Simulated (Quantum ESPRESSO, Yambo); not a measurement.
# Quasiparticle gap of Bi2SO2 (Pnnm) in Yambo, part 3 of 3

How does a plane-wave GW calculation on Bi2SO2 (Pnnm) run from the first input to the gap?

Quantum ESPRESSO 7.5 and Yambo 5.3.0; PBEsol and many-body steps on it, plane waves. Known limits of the many-body steps: not at the basis limit; no spin-orbit coupling; coarse k mesh.

So far. Step 3 (Bands along the symmetry lines): The gap is 0.796 eV, as in the run before at this level. Step 4 (Empty states on the mesh, 4×1×4 mesh, 252 bands): On this mesh the gap is 0.798 eV.

## Step 5: Conversion and set-up

This step: Yambo 5.3.0; conversion and set-up on PBEsol, plane waves, norm-conserving pseudopotentials.

The states are converted to the many-body program's format and the q mesh is built.

The run is started by

```console
$ (cd o/x.save; p2y > p2y.log; mv SAVE ../..); yambo > setup.log
```

Log:

```text
 Yambo, version 5.3.0

 [02] CORE Variables Setup
 =========================

  [02.01] Unit cells
  ==================

  Cell kind             :  Unknown
  Atoms in the cell     :  Bi  S  O
  number of Bi atoms    :   4
  number of S  atoms    :  2
  number of O  atoms    :   4

  List of atomic masses
  Mass of Bi    :  208.9800
  Mass of S     :  32.06000
  Mass of O     :  15.99900

  List of atomic coordinates    : [cc]
  Bi1       :   3.07250  19.35526   3.63073  order 1
  Bi2       :  4.254531  3.252834  3.630734  order 2
  Bi3       :   6.73601  14.55688   0.00000  order 3
  Bi4       :  0.591017  8.051213  0.000000  order 4
  S1       :  0.000000  0.000000  0.000000  order 5
  S2       :   3.66351  11.30405   3.63073  order 6
  O1       :   3.23120  16.93592   0.00000  order 7
  O2       :  4.095828  5.672178  0.000000  order 8
  O3       :   6.89471  16.97623   3.63073  order 9
  O4       :  0.432315  5.631869  3.630734  order 10

  Alat factors          :   7.32703  22.60809   7.26147 [a.u.]
  Direct lattice volume :   1202.86    [a.u.]
  Direct lattice vectors:  A[ 1 ]  A[ 2 ]  A[ 3 ]
   A[ 1 ]:  1.000000  0.000000  0.000000  [iru]
   7.327027  0.000000  0.000000  [cc]
   A[ 2 ]:  0.000000  1.000000  0.000000  [iru]
    0.00000  22.60809   0.00000  [cc]
   A[ 3 ]:  0.000000  0.000000  1.000000  [iru]
   0.000000  0.000000  7.261467  [cc]

  Recip. lattice volume :  0.206217 [a.u.]
  Recip. lattice vectors:  B[ 1 ]  B[ 2 ]  B[ 3 ]
   B[ 1 ]:  1.000000  0.000000  0.000000  [iku]
   0.857535  0.000000  0.000000  [cc]
   B[ 2 ]:  0.000000  1.000000  0.000000  [iku]
   0.000000  0.277918  0.000000  [cc]
   B[ 3 ]:  0.000000  0.000000  1.000000  [iku]
   0.000000  0.000000  0.865278  [cc]

  [02.02] Symmetries
  ==================

  Inversion symmetry    : yes
  Spatial inversion     : yes
  Inversion index       :  3
  K-space Time-reversal : no
  Magnetic symmetries   : no
  Group table correct   : yes
  Symmetries units      :  [cc]

   [S 1]:  1.000000  0.000000  0.000000  0.000000  1.000000  0.000000  0.000000  0.000000  1.000000
   [S 2]: -1.000000  0.000000  0.000000  0.000000 -1.000000  0.000000  0.000000  0.000000  1.000000
   [S 3]: -1.000000  0.000000  0.000000  0.000000 -1.000000  0.000000  0.000000  0.000000 -1.000000
   [S 4]:  1.000000  0.000000  0.000000  0.000000  1.000000  0.000000  0.000000  0.000000 -1.000000

  [02.03] Reciprocal space
  ========================

  nG shells         :  14467
  nG charge         :  107705
  nG WFs            :  16407
  nC WFs            :  13492
  G-vecs. in first 80 shells:  [ Number ]
    1   3   5   7   9  11  15  19  23
    27   29   33   37   41   49   57   59   63
    67   75   79   83   91   93   95   97  101
[...]
351   355   359   363   367   371   375   383
  ...
  Shell energy in first 80 shells:  [ mHa ]
[...]
rlu = crystal or reduced units; cc = cartesian coordinates; iku = interal k-units

  K [1]          [rlu]:  0.000000  0.000000  0.000000
         WF components:  13467
  K [2]          [rlu]:  0.000000  0.000000  0.250000
         WF components:  13446
  K [3]          [rlu]:  0.000000  0.000000 -0.500000
         WF components:  13468
  K [4]          [rlu]:  0.250000  0.000000  0.000000
         WF components:  13426
  K [5]          [rlu]:  0.250000  0.000000  0.250000
         WF components:  13469
  [... 3 further k-points ...]
  K [9]          [rlu]: -0.500000  0.000000 -0.500000
         WF components:  13492

  [02.05] Energies & Occupations
  ==============================

  [X] === General ===
  [X] Electronic Temperature                        :  0.000000  0.000000 [eV K]
  [X] Bosonic    Temperature                        :  0.000000  0.000000 [eV K]
  [X] Finite Temperature mode                       : no
  [X] El. density                                   :  0.71811E+24 [cm-3]
  [X] Fermi Level                                   :  11.44959 [eV]

  [X] === Gaps and Widths ===
  [X] Conduction Band Min                           :  0.798483 [eV]
  [X] Valence Band Max                              :  0.000000 [eV]
  [X] Filled Bands                                  :   64
  [X] Empty Bands                                   :   65  252
  [X] Direct Gap                                    :  1.142046 [eV]
  [X] Direct Gap localized at k                     :  1
  [X] Indirect Gap                                  :  0.798483 [eV]
  [X] Indirect Gap between kpts                     :   7   1
  [X] Last valence band width                       :  1.035669 [eV]
  [X] 1st conduction band width                     :  2.279111 [eV]

  E @ K [1]:  [eV]
  -153.0944 -153.0943 -153.0943 -153.0943  -91.1316  -91.1315  -91.1314  -91.1312
[...]
[... 4 further rows ...]
[...]
occ @ K [1]
[...]
[... 4 further rows ...]
[...]
E @ K [2]:  [eV]
[...]
[... 4 further rows ...]
[...]
occ @ K [2]
[...]
E @ K [3]:  [eV]
[...]
occ @ K [3]
[...]
E @ K [4]:  [eV]
[...]
occ @ K [4]
[...]
E @ K [5]:  [eV]
[...]
occ @ K [5]
[...]
[... 3 further k-points ...]
  E @ K [9]:  [eV]
[...]
[... 4 further rows ...]
[...]
occ @ K [9]
[...]
[... 4 further rows ...]
   0.000000  0.000000  0.000000  0.000000  0.000000  0.000000  0.000000  0.000000
   0.000000  0.000000  0.000000  0.000000  0.000000  0.000000  0.000000  0.000000

 [03] Transferred momenta grid and indexing
 ==========================================

 IBZ Q-points                                      :   9
 BZ  Q-points                                      :  16

 K/Q-points units:
 rlu = crystal or reduced units; cc = cartesian coordinates; iku = interal k-units

 Q [1]          [rlu]:  0.000000  0.000000  0.000000
 Q [2]          [rlu]:  0.000000  0.000000  0.250000
 Q [3]          [rlu]:  0.000000  0.000000 -0.500000
[...]
Q [8]          [rlu]: -0.500000  0.000000  0.250000
 Q [9]          [rlu]: -0.500000  0.000000 -0.500000

  [03.01] X indexes
  =================

   [03.01.01] Sigma indexes
   ========================

 [06] Game Over & Game summary
```

## Step 6: Screening and self-energy, 4×1×4 mesh, 252 bands, screening to 115.6 eV

Now the one-shot GW correction: screening in the RPA, then the self-energy of the levels asked for.

This step: G0W0 on PBEsol, plane waves, norm-conserving pseudopotentials.

Input file gw1.in:

```
HF_and_locXC
gw0
dyson
ppa
em1d
rim_cut
RandQpts= 1000000
RandGvec= 1 RL
EXXRLvcs= 76 Ry
VXCRLvcs= 304 Ry
Chimod= "HARTREE"
% BndsRnXp
 1 | 252 |
%
NGsBlkXp= 8.5 Ry
% LongDrXp
 1 | 1 | 1 |
%
% GbndRnge
 1 | 252 |
%
DysSolver= "n"
ExtendOut
PPAPntXp= 27.21138 eV
% QPkrange
 1 | 9 | 53 | 68 |
%
```

The run is started by

```console
$ OMP_NUM_THREADS=1 mpirun -n 4 yambo -F gw1.in -J gw1 -C gw1 > gw1.log
```

Log:

```text
 Yambo, version 5.3.0

 [02] CORE Variables Setup
 =========================

  [... cell, symmetries and grids as in the set-up ...]

  [02.05] Energies & Occupations
  ==============================

  [X] === General ===
  [X] Electronic Temperature                        :  0.000000  0.000000 [eV K]
  [X] Bosonic    Temperature                        :  0.000000  0.000000 [eV K]
  [X] Finite Temperature mode                       : no
  [X] El. density                                   :  0.71811E+24 [cm-3]
  [X] Fermi Level                                   :  11.44959 [eV]

  [X] === Gaps and Widths ===
  [X] Conduction Band Min                           :  0.798483 [eV]
  [X] Valence Band Max                              :  0.000000 [eV]
  [X] Filled Bands                                  :   64
  [X] Empty Bands                                   :   65  252
  [X] Direct Gap                                    :  1.142046 [eV]
  [X] Direct Gap localized at k                     :  1
  [X] Indirect Gap                                  :  0.798483 [eV]
  [X] Indirect Gap between kpts                     :   7   1
  [X] Last valence band width                       :  1.035669 [eV]
  [X] 1st conduction band width                     :  2.279111 [eV]

 [03] Transferred momenta grid and indexing
 ==========================================

 IBZ Q-points                                      :   9
 BZ  Q-points                                      :  16

 K/Q-points units:
 rlu = crystal or reduced units; cc = cartesian coordinates; iku = interal k-units

 Q [1]          [rlu]:  0.000000  0.000000  0.000000
 Q [2]          [rlu]:  0.000000  0.000000  0.250000
 Q [3]          [rlu]:  0.000000  0.000000 -0.500000
 Q [4]          [rlu]:  0.250000  0.000000  0.000000
 Q [5]          [rlu]:  0.250000  0.000000  0.250000
 Q [6]          [rlu]:  0.250000  0.000000 -0.500000
 Q [7]          [rlu]: -0.500000  0.000000  0.000000
 Q [8]          [rlu]: -0.500000  0.000000  0.250000
 Q [9]          [rlu]: -0.500000  0.000000 -0.500000

 [04] Coloumb potential Random Integration (RIM)
 ===============================================

  [04.01] RIM initialization
  ==========================

  * Diagonal components only detected *

  8 x (sBL volume)        :  0.103108 [a.u.]
  sBZ random points       :  1000000
  Points outside the sBZ  :   7992674
  RL volume               :  0.206217 [a.u.]
  Integrated volume       :  0.206406 [a.u.]

  [04.02] RIM integrals
  =====================

  Gamma point sphere radius             :  0.085058 [a.u.]
  Points outside the sphere             :   799838
  [Int_sBZ(q=0) 1/q^2]*(Vol_sBZ)^(-1/3) =:  7.621396
                                 should be <:  7.795600

  Summary of Coulomb integrals for non-metallic bands |Q|[au] RIM/Bare

  Q [1] 0.100000E-4 0.977654 * Q [4] 0.214384 0.988560
  Q [2] 0.216319 0.994636 * Q [5] 0.304556 1.017072
  Q [7] 0.428768 1.004826 * Q [3] 0.432639 1.005800
  Q [8] 0.480246 1.006224 * Q [6] 0.482842 1.006424
  Q [9] 0.609113 1.005053

 [05] Dipoles
 ============

  [05.01] Setup: observables and procedures
  =========================================

  [WARNING] [x,Vnl] slows the Dipoles computation. To neglect it rename the ns.kb_pp file

 [06] Dynamic Dielectric Matrix (PPA)
 ====================================

 [WR./gw1//ndb.pp]---------------------------------------------------------------
  Brillouin Zone Q/K grids (IBZ/BZ)                :   9  16   9  16
  RL vectors                                       :  16407 [WF]
  Coulomb cutoff potential                         : none
  Electronic Temperature                           :  0.000000 [K]
  Bosonic    Temperature                           :  0.000000 [K]
  PPA    diel. fun.  energies                      : Perdew, Burke & Ernzerhof SOL(X)+Perdew, Burke & Ernzerhof SOL(C)
  wavefunctions                                    : Perdew, Burke & Ernzerhof SOL(X)+Perdew, Burke & Ernzerhof SOL(C)
  Global Gauge                                     : length
  X matrix size                                    :   489
  X band range                                     :    1  252
  X e/h energy range                               : -1.000000 -1.000000 [eV]
  X Time ordering                                  : R
  X Hxc Kernel                                     : HARTREE
  X Drude frequency                                :  0.000000  0.000000
  X poles                                          :  100.0000 [o/o]
  RL vectors in the sum                            :  16407
  [r,Vnl] included                                 : yes
  Field direction                                  :  0.577350E-5  0.577350E-5  0.577350E-5
  BZ energy Double Grid                            : no
  BZ energy DbGd points                            : 0
  BZ Q point size factor                           : -1.000000
  X Optical Averaged directions                    : none

 [07] Local Exchange-Correlation + Non-Local Fock
 ================================================

 [VXC] Plane waves :  107705
 [EXS] Plane waves :  13475

 QP @ state[ 1 ] K range:   1   9
 QP @ state[ 1 ] b range:   53   68

 [xc] Functional : Perdew, Burke & Ernzerhof SOL(X)+Perdew, Burke & Ernzerhof SOL(C)
 [xc] LIBXC used to calculate xc functional
  PP Number of Atomic Species                      :  3
  NLCC RL compoments                               :  107705
  PP Number of Atomic Species                      :  3
  NLCC RL compoments                               :  107705

 [xc] E_xc :  -85.69788 [Ha]
      E_xc :  -171.3958 [Ry]

  Local XC kind (lXC) : Perdew, Burke & Ernzerhof SOL(X)+Perdew, Burke & Ernzerhof SOL(C)
  Non-Local XC kind (nlXC) : Hartree-Fock

  Corrections @ K [1] :  [eV]
 <53|nlXC|53> = -23.25407  0.20115E-16 <53|lXC|53> = -18.60565 -0.94408E-16
 <54|nlXC|54> = -23.53581 -0.16585E-18 <54|lXC|54> = -18.75885  0.18882E-15
 <55|nlXC|55> = -24.12093  0.17720E-16 <55|lXC|55> = -19.32869 -0.94408E-16
 <56|nlXC|56> = -24.15441  0.66126E-19 <56|lXC|56> = -19.27405  0.000000
 <57|nlXC|57> = -20.45352 -0.43228E-17 <57|lXC|57> = -16.91774  0.000000
 <58|nlXC|58> = -20.32193  0.68661E-17 <58|lXC|58> = -16.57971  0.18882E-15
 <59|nlXC|59> = -15.91992 -0.97705E-17 <59|lXC|59> = -13.13608  0.18882E-15
 <60|nlXC|60> = -15.80217  0.94995E-17 <60|lXC|60> = -13.20002  0.000000
 <61|nlXC|61> = -15.90955 -0.18596E-17 <61|lXC|61> = -13.85796  0.37763E-15
 <62|nlXC|62> = -15.92166  0.11476E-16 <62|lXC|62> = -13.15390  0.18882E-15
[...]
Corrections @ K [2] :  [eV]
[...]
Corrections @ K [3] :  [eV]
[...]
Corrections @ K [4] :  [eV]
[...]
Corrections @ K [5] :  [eV]
[...]
[... 3 further k-points ...]
  Corrections @ K [9] :  [eV]
[...]
<64|nlXC|64> = -15.69670 -0.16038E-16 <64|lXC|64> = -12.83708  0.000000
 <65|nlXC|65> = -8.542877 -0.20136E-17 <65|lXC|65> = -12.26482  0.000000
 <66|nlXC|66> = -8.542879  0.17686E-17 <66|lXC|66> = -12.26480 -0.23602E-16
 <67|nlXC|67> = -10.37452  0.68143E-18 <67|lXC|67> = -14.77933  0.11801E-16
 <68|nlXC|68> = -10.37453  0.35181E-17 <68|lXC|68> = -14.77932  0.61956E-16

  [07.01] Hartree-Fock occupations report
  =======================================

  [Hartree-Fock] === General ===
  [Hartree-Fock] Electronic Temperature             :  0.000000  0.000000 [eV K]
  [Hartree-Fock] Bosonic    Temperature             :  0.000000  0.000000 [eV K]
  [Hartree-Fock] Finite Temperature mode            : no
  [Hartree-Fock] El. density                        :  0.71811E+24 [cm-3]
  [Hartree-Fock] Fermi Level                        :  11.44959 [eV]

  [Hartree-Fock] === Gaps and Widths ===
  [Hartree-Fock] Conduction Band Min                :  4.460737 [eV]
  [Hartree-Fock] Valence Band Max                   : -2.133475 [eV]
  [Hartree-Fock] Filled Bands                       :   64
  [Hartree-Fock] Empty Bands                        :   65  252
  [Hartree-Fock] Direct Gap                         :  7.151196 [eV]
  [Hartree-Fock] Direct Gap localized at k          :  1
  [Hartree-Fock] Indirect Gap                       :  6.594212 [eV]
  [Hartree-Fock] Indirect Gap between kpts          :   7   1
  [Hartree-Fock] Last valence band width            :  1.950586 [eV]
  [Hartree-Fock] 1st conduction band width          :  2.547332 [eV]

 [08] Dyson equation: Newton solver
 ==================================

  [08.01] G0W0 (W PPA)
  ====================

  [  GW  ] Bands range     :    1  252
  [GW/PPA] G damping       :  0.100000 [eV]

  QP @ state[ 1 ] K range:   1   9
  QP @ state[ 1 ] b range:   53   68

   Sc/G bands                                       :    1  252
   Sc/G damping                                     :  0.100000 ev
   Sc bands terminator                              : no
   Sx RL components                                 :  13475

   QP @ state[ 1 ] K range                          :   1   9
   QP @ state[ 1 ] b range                          :   53   68
   GF energies kind                                 : Perdew, Burke & Ernzerhof SOL(X)+Perdew, Burke & Ernzerhof SOL(C)
   GF WF`s kind                                     : Perdew, Burke & Ernzerhof SOL(X)+Perdew, Burke & Ernzerhof SOL(C)
   Xs energies kind                                 : Perdew, Burke & Ernzerhof SOL(X)+Perdew, Burke & Ernzerhof SOL(C)
   Xs WF`s kind                                     : Perdew, Burke & Ernzerhof SOL(X)+Perdew, Burke & Ernzerhof SOL(C)

 [11] Game Over & Game summary
```

This step gave:

* G0W0 gap on the mesh: 1.342 eV
* starting gap on the mesh: 0.7985 eV
* k of the valence top: -0.5, 0, 0
* k of the conduction bottom: 0, 0, 0
* least direct G0W0 gap on the computed points: 2.024 eV
* Z at the valence top: 0.7868
* Z at the conduction bottom: 0.8213

The gap on the mesh goes from 0.80 eV to 1.34 eV, a correction of +0.54 eV.

Limits: finite bands, cutoff and mesh; model gap, bands may invert with spin-orbit coupling; no spin-orbit coupling; coarse k mesh. v1 is the top filled band, c1 the lowest empty one. The levels before and after the correction (eV, zero at the valence-band top of each column):

|  | conduction bottom | valence top |
| --- | --- | --- |
| Kohn-Sham | 0.80 | 0.00 |
| G0W0 | 1.34 | 0.00 |

|  | level | energy (eV) |
| --- | --- | --- |
| Kohn-Sham | Γ v3 | -0.594 |
| Kohn-Sham | Γ v2 | -0.416 |
| Kohn-Sham | Γ v1 | -0.344 |
| Kohn-Sham | Γ c1 | 0.798 |
| Kohn-Sham | Γ c2 | 1.476 |
| Kohn-Sham | Γ c3 | 3.306 |
| Kohn-Sham | (-0.5 0 0) v3 | -0.210 |
| Kohn-Sham | (-0.5 0 0) v2-v1 | 0.000 |
| Kohn-Sham | (-0.5 0 0) c1-c2 | 2.813 |
| Kohn-Sham | (-0.5 0 0) c3 | 3.933 |
| G0W0 | Γ v3 | -0.951 |
| G0W0 | Γ v2 | -0.723 |
| G0W0 | Γ v1 | -0.682 |
| G0W0 | Γ c1 | 1.342 |
| G0W0 | Γ c2 | 2.190 |
| G0W0 | Γ c3 | 4.019 |
| G0W0 | (-0.5 0 0) v3 | -0.605 |
| G0W0 | (-0.5 0 0) v2-v1 | 0.000 |
| G0W0 | (-0.5 0 0) c1-c2 | 3.478 |
| G0W0 | (-0.5 0 0) c3 | 4.699 |

## Step 7: Where the time went

Times are wall times on the hardware named with each run, good to a factor of about two.

| step | time | memory (GiB) |
| --- | --- | --- |
| ground state | 3.7 min | 1.3 |
| bands along the symmetry lines | 2.3 min | 0.75 |
| empty states on the mesh | 2.3 min | 1.5 |

## Step 8: Outcome

- PBEsol gap: 0.80 eV, indirect
- G0W0 gap on the mesh: 1.34 eV
- GW settings: 4×1×4 mesh, 252 bands, screening to 115.6 eV, Godby-Needs plasmon pole
- known limits: not at the basis limit; no spin-orbit coupling; coarse k mesh

G0W0 moves the gap on the mesh from 0.80 eV to 1.34 eV (+0.54 eV), with Z of 0.79 and 0.82 at the edges. The dearest step here is «screening and self-energy». Bands and cutoff are finite, so the gap is not at the basis limit. The miss can reach some tenths of an eV and take either sign; the mesh is an error of its own. The 4×1×4 mesh is coarse for this cell, which bears on the long-range parts of exchange and screening. Where an edge is built on 6p states of lead, bismuth or thallium, scalar-relativistic gaps usually stand too wide, by a few tenths to over one eV. The many-body steps are scalar-relativistic: spin-orbit coupling is not in them.

[Paths, hosts, dates, memory and timing lines, banners, echoed tables and standing remarks are left out of the program output.]

[Logs are printed without paths, hosts, clocks, repeated set-up lines and the standing remarks that a program may print on its own settings, such as how far it seeks lower states.]

[Runs of the session that timed out or met a known fault of the program may be left out.]

[Hosts, paths, dates, database ids (printed as entryN), source tags and the programs' standing remarks are cut or masked in the printed files.]
